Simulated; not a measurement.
# NbC (Niobocarbide, Fm-3m): in-plane stress against strain, fitted and tested on a withheld row

System: NbC (Niobocarbide, Fm-3m), 1 C and 1 Nb in the cell. From the study “NbC (Niobocarbide, Fm-3m) under biaxial strain in the (001) plane”.

Method: DFT PBEsol, scalar-relativistic, plane waves, PAW; PAW set soft_1. Settings shared by all rows: cutoff 420 eV, 16×16×16 k-mesh. The runs are without spin polarisation, although the cell has an odd electron count. The PAW files were made for PBE; the program adapts parts of them to the functional of the run, but their partial waves stay those of PBE, an approximation that was not tested in this session. Only the zone centre was solved, so an instability at another wavevector cannot show here.

Stress is positive in compression; energies are extrapolated to zero smearing, and E0 is that at rest; the edges not held and the atoms are relaxed in each cell; all runs use 16×16×16 k points and Methfessel-Paxton smearing of 0.2 eV.

Results; the value marked ? is withheld:

| strain (%) | in-plane stress (GPa) |
| --- | --- |
| -4 | 40.58 |
| -3 | 28.78 |
| -2 | 18.14 |
| -1 | 8.53 |
| 0 | 0.01 |
| 1 | -7.50 |
| 2 | -14.12 |
| 3 | -19.88 |
| 4 | ? |

Choose a law, fit it, and give the withheld in-plane stress (strain = 4 %).

**Law.** Hooke's law makes the stress proportional to the strain at first, and higher-order elasticity bends the line, so a cubic is fitted; stress is positive in compression. In symbols, σ = c0 + c1 x + c2 x² + c3 x³, x in %, with in-plane stress in GPa.

**Fit.** Least squares on 8 rows gives c0 = 0.026818, c1 = -8.0245, c2 = 0.49166 and c3 = -0.0092929.

```csv
strain (%),computed,fit,computed − fit
-4,40.58,40.586,-0.006
-3,28.78,28.776,0.004
-2,18.14,18.117,0.023
-1,8.53,8.552,-0.022
0,0.01,0.027,-0.017
1,-7.50,-7.515,0.015
2,-14.12,-14.130,0.010
3,-19.88,-19.873,-0.007
```

The slope at zero strain gives a biaxial modulus of −100 c1 = 802 GPa in the (001) plane.

**Prediction.** At strain = 4 % the law predicts -24.799 GPa. The computed value is -24.87 GPa, 0.071 below the prediction (0.3 % of it). The row lies beyond the fitted rows, so this is an extrapolation. The miss is 4.8 times the rms residual of the fit, 0.015.

Wall times in the study that this comes from, which may hold more runs than are used here (PBEsol, NbC, 2 atoms, k-mesh 16×16×16, cutoff 420 eV), all on 4 threads of Arm Neoverse V2, shared host:

| run | runs | wall time |
| --- | --- | --- |
| cell relaxation | 10 | 2.4 to 9.1 s each |
| DFPT phonons | 9 | 7.5 to 19 s each |

[Logs are printed without paths, hosts, clocks, repeated set-up lines and the standing remarks that a program may print on its own settings, such as how far it seeks lower states.]

[Hosts, paths, dates, database ids (printed as entryN), source tags and the programs' standing remarks are cut or masked in the printed files.]
